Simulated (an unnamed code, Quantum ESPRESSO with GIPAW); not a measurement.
# NaAsF6: NMR parameters from first principles

The task is to compute the NMR parameters of NaAsF6 site by site.

Method: DFT, PBEsol, plane-wave PAW (pslibrary 1.0.0 recipes), scalar-relativistic, GIPAW; a patched development version of the program, in Quantum ESPRESSO with GIPAW 8.0dev (patched build).

### Step 1. The structure

The structure is cubic, space group Fm-3m (No. 225). The conventional cell has a = 7.966 Å, b = 7.966 Å, c = 7.966 Å, α = 90.00°, β = 90.00°, γ = 90.00°. Nearest to As lie 6 F at 1.75 Å. Nearest to Na lie 6 F at 2.23 Å. F has 1 As at 1.75 Å and 1 Na at 2.23 Å nearest. Farther neighbours and most contacts between anions are not listed.

The cell is a computed entry of the Materials Project; it need not be the form that is stable at ambient conditions.

This structure had its atoms relaxed beforehand (DFT, PBEsol, plane-wave PAW (pslibrary 1.0.0 recipes), Quantum ESPRESSO with GIPAW), starting from the database entry, since shieldings follow bond lengths closely.

### Step 2. Self-consistent run

The shielding is a linear response of the occupied states, which this run provides. It is converged far beyond what an energy needs, since the response uses the wavefunctions themselves. No empty states are asked for: the response is solved without them. The mesh has a spacing of 0.46 Å⁻¹ at most. The PAW files were made with ld1.x from the pslibrary 1.0.0 recipes, with GIPAW reconstruction switched on (the recipe of F slightly mended, as the packaged one fails to give a sound file).

Input file run_scf.py:

```python
from ase import Atoms
from ase.calculators.espresso import Espresso, EspressoProfile

atoms = Atoms(
    ['As', 'Na', 'F', 'F', 'F', 'F', 'F', 'F'],
    cell=[
        [0.00000000, 3.98304932, 3.98304932],
        [3.98304932, 0.00000000, 3.98304932],
        [3.98304932, 3.98304932, 0.00000000],
    ],
    scaled_positions=[
        [-0.00000000, 0.00000000, 0.00000000],
        [0.50000000, 0.50000000, 0.50000000],
        [0.21980280, 0.78019720, 0.78019720],
        [0.78019720, 0.21980280, 0.78019720],
        [0.21980280, 0.21980280, 0.78019720],
        [0.78019720, 0.21980280, 0.21980280],
        [0.21980280, 0.78019720, 0.21980280],
        [0.78019720, 0.78019720, 0.21980280],
    ],
    pbc=True,
)
atoms.calc = Espresso(
    profile=EspressoProfile(command='mpirun -np 4 pw.x -nk 4', pseudo_dir='./'),
    pseudopotentials={
        'As': 'As.pbesol-dn-kjpaw_psl.1.0.0-gipaw.UPF',
        'Na': 'Na.pbesol-spn-kjpaw_psl.1.0.0-gipaw.UPF',
        'F': 'F.pbesol-n-kjpaw_psl.1.0.0-gipaw.UPF',
    },
    input_data={
        'control': {'calculation': 'scf', 'prefix': 'x', 'outdir': './tmp/'},
        'system': {'ecutwfc': 75, 'ecutrho': 450, 'nbnd': 33},
        'electrons': {'conv_thr': 1.0e-10, 'mixing_beta': 0.7, 'electron_maxstep': 100},
    },
    kpts=(3, 3, 3),
    koffset=(0, 0, 0),
)
print('energy', atoms.get_potential_energy(), 'eV')
```

ASE writes espresso.pwi from it and starts pw.x, whose log goes to espresso.pwo.

Input file espresso.pwi:

```
&CONTROL
   calculation      = 'scf'
   outdir           = './tmp/'
   prefix           = 'x'
   pseudo_dir       = './'
/
&SYSTEM
   nbnd             = 33
   ecutwfc          = 75
   ecutrho          = 450
   ntyp             = 3
   nat              = 8
   ibrav            = 0
/
&ELECTRONS
   electron_maxstep = 100
   conv_thr         = 1e-10
   mixing_beta      = 0.7
/
&IONS
/
&CELL
/
&FCP
/
&RISM
/
ATOMIC_SPECIES
As 74.921595 As.pbesol-dn-kjpaw_psl.1.0.0-gipaw.UPF
Na 22.98976928 Na.pbesol-spn-kjpaw_psl.1.0.0-gipaw.UPF
F 18.998403163 F.pbesol-n-kjpaw_psl.1.0.0-gipaw.UPF

K_POINTS automatic
3 3 3  0 0 0

CELL_PARAMETERS angstrom
0.00000000000000 3.98304932000000 3.98304932000000
3.98304932000000 0.00000000000000 3.98304932000000
3.98304932000000 3.98304932000000 0.00000000000000

ATOMIC_POSITIONS angstrom
As 0.0000000000 0.0000000000 0.0000000000  
Na 3.9830493200 3.9830493200 3.9830493200  
F 6.2151278539 3.9830493200 3.9830493200  
F 3.9830493200 6.2151278539 3.9830493200  
F 3.9830493200 3.9830493200 1.7509707861  
F 1.7509707861 3.9830493200 3.9830493200  
F 3.9830493200 1.7509707861 3.9830493200  
F 3.9830493200 3.9830493200 6.2151278539
```

The run is started by

```
> python run_scf.py
```

What it wrote:

```text
Warning: card &CELL ignored
Warning: card &FCP ignored
Warning: card &RISM ignored

     using ibrav=0 with symmetry is DISCOURAGED, use correct ibrav instead

     bravais-lattice index     =            0
     lattice parameter (alat)  =      10.6446  a.u.
     unit-cell volume          =     852.8520 (a.u.)^3
     number of atoms/cell      =            8
     number of atomic types    =            3
     number of electrons       =        66.00
     number of Kohn-Sham states=           33
     kinetic-energy cutoff     =      75.0000  Ry
     charge density cutoff     =     450.0000  Ry
     scf convergence threshold =      1.0E-10
     mixing beta               =       0.7000
     number of iterations used =            8  plain     mixing
     Exchange-correlation= SLA-PW-PSX-PSC
                           (   1   4  10   8   0   0   0)
[...]
As               15.00    74.92159     As( 1.00)
     Na                9.00    22.98977     Na( 1.00)
     F                 7.00    18.99840     F ( 1.00)

     48 Sym. Ops., with inversion, found
[...]
number of k points=     4
[...]
Dense  grid:   137483 G-vectors     FFT dimensions: (  72,  72,  72)

     Smooth grid:    74969 G-vectors     FFT dimensions: (  60,  60,  60)

     Initial potential from superposition of free atoms

     starting charge      65.9933, renormalised to      66.0000
     Starting wfcs are   38 randomized atomic wfcs

     Self-consistent Calculation

     iteration #  1     ecut=    75.00 Ry     beta= 0.70
     Davidson diagonalization with overlap
     ethr =  1.00E-02,  avg # of iterations =  2.0

     total energy              =    -814.60950592 Ry
     estimated scf accuracy    <       1.08152857 Ry

     iteration #  2     ecut=    75.00 Ry     beta= 0.70
     Davidson diagonalization with overlap
     ethr =  1.64E-03,  avg # of iterations =  3.0

     total energy              =    -814.98686052 Ry
     estimated scf accuracy    <       0.93035408 Ry

     iteration #  3     ecut=    75.00 Ry     beta= 0.70
     Davidson diagonalization with overlap
     ethr =  1.41E-03,  avg # of iterations =  2.2

     total energy              =    -815.12994984 Ry
     estimated scf accuracy    <       0.01593207 Ry

[...]
total energy              =    -815.14717193 Ry
[...]
iteration # 14     ecut=    75.00 Ry     beta= 0.70
     Davidson diagonalization with overlap
     ethr =  5.32E-13,  avg # of iterations =  5.0

     total energy              =    -815.14717193 Ry
     estimated scf accuracy    <          4.1E-10 Ry

     iteration # 15     ecut=    75.00 Ry     beta= 0.70
     Davidson diagonalization with overlap
     ethr =  5.32E-13,  avg # of iterations =  3.0

     End of self-consistent calculation
     [one-electron energies left out]

!    total energy              =    -815.14717193 Ry
     total all-electron energy =     -6038.503835 Ry
     estimated scf accuracy    <          2.1E-11 Ry

     The total energy is the sum of the following terms:
     one-electron contribution =    -561.93499177 Ry
     hartree contribution      =     310.78323280 Ry
     xc contribution           =    -123.19168015 Ry
     ewald contribution        =    -253.37941898 Ry
     one-center paw contrib.   =    -187.42431382 Ry

     convergence has been achieved in  15 iterations
[...]
JOB DONE.
```

It took 17 s on 4 MPI ranks of AMD EPYC 9R45, shared host; peak memory 1.1 GiB.

It converged in 15 cycles to an estimated accuracy of 2e-11 Ry, on 4 irreducible k-points.

### Step 3. GIPAW: job nmr

A uniform field breaks periodicity, so gipaw.x applies it as a wave of small q and takes the limit. It solves for the first-order states, builds the induced current and gets the field at each nucleus by Biot–Savart; the PAW spheres add what the smooth waves miss near the nuclei. pawproj makes the reconstruction use the PAW data sets' own projectors.

Input file nmr.in:

```
&inputgipaw
  job = 'nmr'
  prefix = 'x'
  tmp_dir = './tmp/'
  restart_mode = 'from_scratch'
  verbosity = 'low'
  q_gipaw = 0.01
  spline_ps = .true.
  conv_threshold = 1.0d-11
  use_nmr_macroscopic_shape = .false.
  pawproj(1) = .true.
  pawproj(2) = .true.
  pawproj(3) = .true.
/
```

The run is started by

```
> mpirun -np 4 gipaw.x -in nmr.in > nmr.out
```

What it wrote:

```text
[banner, memory and clock lines left out]
[a note of our patched build left out]

     Parallelizing q-star over 1 images

     IMPORTANT: XC functional enforced from input :
     Exchange-correlation= PBESOL
                           (   1   4  10   8   0   0   0)
     Any further DFT definition will be discarded
     Please, verify this is what you really want

[...]
alpha_pv=     92.5659 eV

     spline_ps is .false., expect some extrapolation errors

     q-space interpolation up to    90.00 Rydberg

     GIPAW job: nmr
     NMR macroscopic correction: no
[...]
Computing the magnetic susceptibility     isolve=0    ethr=  0.1000E-10
     Starting from scratch
     k-point #    1 of     4      pool #  1    cpu time:       1.7
[...]
End of magnetic susceptibility calculation

     f-sum rule (1st term):
           -47.2446         -0.0000         -0.0000
            -0.0000        -47.2446         -0.0000
            -0.0000         -0.0000        -47.2446

     f-sum rule (2nd term):
            -2.6113          0.0000          0.0000
             0.0000         -2.6113          0.0000
             0.0000          0.0000         -2.6113

     f-sum rule (should be   -49.8516):
           -49.8559         -0.0000         -0.0000
            -0.0000        -49.8559         -0.0000
            -0.0000         -0.0000        -49.8559

[... susceptibilities left out ...]
     Contributions to the NMR chemical shifts: -------------------------------

     Macroscopic shape contribution in ppm:                    0.00
             0.0000          0.0000          0.0000
             0.0000          0.0000          0.0000
             0.0000          0.0000          0.0000

     Core contribution in ppm:

     Atom  1  As  pos: (  0.000000  0.000000  0.000000)  core sigma:        2539.84
     Atom  2  Na  pos: (  0.707107  0.707107  0.707107)  core sigma:         376.66
     Atom  3  F   pos: (  1.103365  0.707107  0.707107)  core sigma:         305.83
     Atom  4  F   pos: (  0.707107  1.103365  0.707107)  core sigma:         305.83
     Atom  5  F   pos: (  0.707107  0.707107  0.310848)  core sigma:         305.83
     Atom  6  F   pos: (  0.310848  0.707107  0.707107)  core sigma:         305.83
     Atom  7  F   pos: (  0.707107  0.310848  0.707107)  core sigma:         305.83
     Atom  8  F   pos: (  0.707107  0.707107  1.103365)  core sigma:         305.83

     Bare contribution in ppm:

     Atom  1  As  pos: (  0.000000  0.000000  0.000000)  bare sigma:          21.93
[...]
Atom  2  Na  pos: (  0.707107  0.707107  0.707107)  bare sigma:         127.67
[...]
Atom  3  F   pos: (  1.103365  0.707107  0.707107)  bare sigma:          69.29
[...]
Atom  4  F   pos: (  0.707107  1.103365  0.707107)  bare sigma:          69.29
[...]
Atom  5  F   pos: (  0.707107  0.707107  0.310848)  bare sigma:          69.29
[...]
Atom  6  F   pos: (  0.310848  0.707107  0.707107)  bare sigma:          69.29
[...]
Atom  7  F   pos: (  0.707107  0.310848  0.707107)  bare sigma:          69.29
[...]
Atom  8  F   pos: (  0.707107  0.707107  1.103365)  bare sigma:          69.29
[...]
Diamagnetic contribution in ppm:

     Atom  1  As  pos: (  0.000000  0.000000  0.000000)  dia sigma:         310.60
[...]
Atom  2  Na  pos: (  0.707107  0.707107  0.707107)  dia sigma:         108.29
[...]
Atom  3  F   pos: (  1.103365  0.707107  0.707107)  dia sigma:          42.94
[...]
Atom  4  F   pos: (  0.707107  1.103365  0.707107)  dia sigma:          42.94
[...]
Atom  5  F   pos: (  0.707107  0.707107  0.310848)  dia sigma:          42.94
[...]
Atom  6  F   pos: (  0.310848  0.707107  0.707107)  dia sigma:          42.94
[...]
Atom  7  F   pos: (  0.707107  0.310848  0.707107)  dia sigma:          42.94
[...]
Atom  8  F   pos: (  0.707107  0.707107  1.103365)  dia sigma:          42.94
[...]
Paramagnetic contribution in ppm:

     Atom  1  As  pos: (  0.000000  0.000000  0.000000)  para sigma:        -604.14
[...]
Atom  2  Na  pos: (  0.707107  0.707107  0.707107)  para sigma:         611.37
[...]
Atom  3  F   pos: (  1.103365  0.707107  0.707107)  para sigma:          93.14
[...]
Atom  4  F   pos: (  0.707107  1.103365  0.707107)  para sigma:          93.14
[...]
Atom  5  F   pos: (  0.707107  0.707107  0.310848)  para sigma:          93.14
[...]
Atom  6  F   pos: (  0.310848  0.707107  0.707107)  para sigma:          93.14
[...]
Atom  7  F   pos: (  0.707107  0.310848  0.707107)  para sigma:          93.14
[...]
Atom  8  F   pos: (  0.707107  0.707107  1.103365)  para sigma:          93.14
[...]
Paramagnetic US occ-occ contribution in ppm:

     Atom  1  As  pos: (  0.000000  0.000000  0.000000)  para_oo sigma:         -14.04
[...]
Atom  2  Na  pos: (  0.707107  0.707107  0.707107)  para_oo sigma:          -2.86
[...]
Atom  3  F   pos: (  1.103365  0.707107  0.707107)  para_oo sigma:          -1.24
[...]
Atom  4  F   pos: (  0.707107  1.103365  0.707107)  para_oo sigma:          -1.24
[...]
Atom  5  F   pos: (  0.707107  0.707107  0.310848)  para_oo sigma:          -1.24
[...]
Atom  6  F   pos: (  0.310848  0.707107  0.707107)  para_oo sigma:          -1.24
[...]
Atom  7  F   pos: (  0.707107  0.310848  0.707107)  para_oo sigma:          -1.24
[...]
Atom  8  F   pos: (  0.707107  0.707107  1.103365)  para_oo sigma:          -1.24
[...]
Paramagnetic US L_R Q_R contribution in ppm:

     Atom  1  As  pos: (  0.000000  0.000000  0.000000)  para_lq sigma:        -978.24
[...]
Atom  2  Na  pos: (  0.707107  0.707107  0.707107)  para_lq sigma:        -659.03
[...]
Atom  3  F   pos: (  1.103365  0.707107  0.707107)  para_lq sigma:        -340.54
[...]
Atom  4  F   pos: (  0.707107  1.103365  0.707107)  para_lq sigma:        -340.54
[...]
Atom  5  F   pos: (  0.707107  0.707107  0.310848)  para_lq sigma:        -340.54
[...]
Atom  6  F   pos: (  0.310848  0.707107  0.707107)  para_lq sigma:        -340.54
[...]
Atom  7  F   pos: (  0.707107  0.310848  0.707107)  para_lq sigma:        -340.54
[...]
Atom  8  F   pos: (  0.707107  0.707107  1.103365)  para_lq sigma:        -340.54
[...]
Total NMR chemical shifts in ppm: ---------------------------------------
     (adopting the Simpson convention for anisotropy and asymmetry)-----------

     Atom  1  As  pos: (  0.000000  0.000000  0.000000)  Total sigma:        1275.96
          1275.9563          0.0000          0.0000
             0.0000       1275.9563          0.0000
             0.0000          0.0000       1275.9563

     As      1    anisotropy:      0.00    eta:    0.0000
[...]
Atom  2  Na  pos: (  0.707107  0.707107  0.707107)  Total sigma:         562.11
           562.1064          0.0000         -0.0000
             0.0000        562.1064          0.0000
            -0.0000          0.0000        562.1064

     Na      2    anisotropy:     -0.00    eta:    0.0000
[...]
Atom  3  F   pos: (  1.103365  0.707107  0.707107)  Total sigma:         169.40
           378.0273          0.0000          0.0000
             0.0000         65.0890         -0.0000
             0.0000          0.0000         65.0890

     F       3    anisotropy:    312.94    eta:    0.0000
[...]
Atom  4  F   pos: (  0.707107  1.103365  0.707107)  Total sigma:         169.40
[... its tensor is left out ...]
     Atom  5  F   pos: (  0.707107  0.707107  0.310848)  Total sigma:         169.40
[... its tensor is left out ...]
     Atom  6  F   pos: (  0.310848  0.707107  0.707107)  Total sigma:         169.40
[... its tensor is left out ...]
     Atom  7  F   pos: (  0.707107  0.310848  0.707107)  Total sigma:         169.40
[... its tensor is left out ...]
     Atom  8  F   pos: (  0.707107  0.707107  1.103365)  Total sigma:         169.40
[... its tensor is left out ...]
```

It took 1.7 min on 4 MPI ranks; peak memory 0.68 GiB; 6.8 min of CPU time.

The f-sum rule is met to 0.0043 of 49.9 (0.009 %). Converged shieldings require that this miss be small, but a small miss does not prove them.

From the symmetric part of each tensor, with principal values σ11 ≤ σ22 ≤ σ33: σ_iso is their mean, the span is σ33 − σ11 and the skew 3(σ_iso − σ22)/span. (gipaw.x prints an anisotropy in another convention.)

| site | atom no. | atoms in cell | σ_iso (ppm) | span (ppm) | skew |
| --- | --- | --- | --- | --- | --- |
| As | 1 | 1 | 1276 | 0 | - |
| Na | 2 | 1 | 562.1 | 0.0 | - |
| F | 3 | 6 | 169.4 | 312.9 | 1.00 |

The macroscopic shape term is switched off. For a spherical sample the valence susceptibility of this run would add about 6 ppm to every site, a rough estimate, since the susceptibility converges slowly and lacks part of the PAW terms. Differences within the crystal don't depend on it, but shieldings of different compounds can't be compared to better than a few ppm without it.

As and Na sit on cubic site symmetry, where the tensor must be isotropic. An axis of order three or more runs through F, so two principal values coincide and the skew is ±1. In this run the largest span is that of F (site symmetry 4mm), with principal values 65.1, 65.1 and 378.0 ppm. On F the most shielded direction lies along its short bond to As: a field along the bond can't mix the bonding orbital with those across it, so the paramagnetic term is smallest there.

The quadrupolar nuclei (23Na and 75As) sit on sites where the field gradient vanishes by symmetry, so they have no quadrupolar coupling.

### Step 4. Sites, surroundings and shifts

Covalently bonded atoms count as neighbours within 1.18 times the sum of their radii. Otherwise a cation's neighbours lie within 1.2 times its shortest bond (1.3 for large cations, each anion's radius taken off where they differ), and an anion's are the cations that count it.

```csv
site,atom no.,atoms in cell,surroundings,bonds (Å),σ_iso (ppm)
As,1,1,AsF6,1.751,1276
Na,2,1,NaF6,2.232,562.1
F,3,6,bound to AsNa,1.75 to 2.23,169.4
```

Simulated spectrum: 19F MAS at 30 kHz, 23.5 T (941.8 MHz), lines broadened by 2 ppm; the axis counts ppm from the isotropic position of F, as −Δσ; rigid lattice, with dipolar and J couplings left out. Its lines over 1.5 % of the strongest:

| offset (ppm) | area |
| --- | --- |
| 159.3 | 0.03 |
| 127.4 | 0.15 |
| 95.6 | 0.67 |
| 63.7 | 1.00 |
| 31.9 | 0.57 |
| 0.0 | 0.28 |
| -31.9 | 0.26 |
| -63.7 | 0.37 |
| -95.6 | 0.22 |
| -127.4 | 0.36 |
| -159.3 | 0.22 |
| -191.1 | 0.12 |
| -223.0 | 0.04 |

Spinning sidebands lie 31.9 ppm apart.

### Step 5. Results

* 19F shielding without shape term: 169.4 ppm
* 23Na shielding without shape term: 562.1 ppm
* 75As shielding without shape term: 1276 ppm

In words: 19F has one site (bound to AsNa), with isotropic shielding 169.4 ppm (shape term left out). A shift needs a reference, δ = σ_ref − σ, fixed on measured compounds; for 19F of this kind at this level too few were at hand, or they scattered too widely about a line, so none is given. No sound run at another cutoff or mesh is at hand, so convergence rests on the f-sum rule and on experience with these files. Groups such as AsF6 often reorient fast at room temperature, which averages anisotropies and couplings that this rigid-lattice calculation keeps whole. This build of gipaw.x prints that it is not audited and that its numbers are no references by themselves. It also reports spline_ps as false although the input sets it; why was not traced. The field gradients use PAW files made for PBE.

[Banner, clock, file and message-heading lines were taken out of the pw.x and gipaw.x logs.]

[Logs are printed without paths, hosts, clocks, repeated set-up lines and the standing remarks that a program may print on its own settings, such as how far it seeks lower states.]

[Hosts, paths, dates, database ids (printed as entryN), source tags and the programs' standing remarks are cut or masked in the printed files.]

[Where no reference line passes its bar on scatter, no shift is given, so a measured shift of this compound may stand uncompared.]
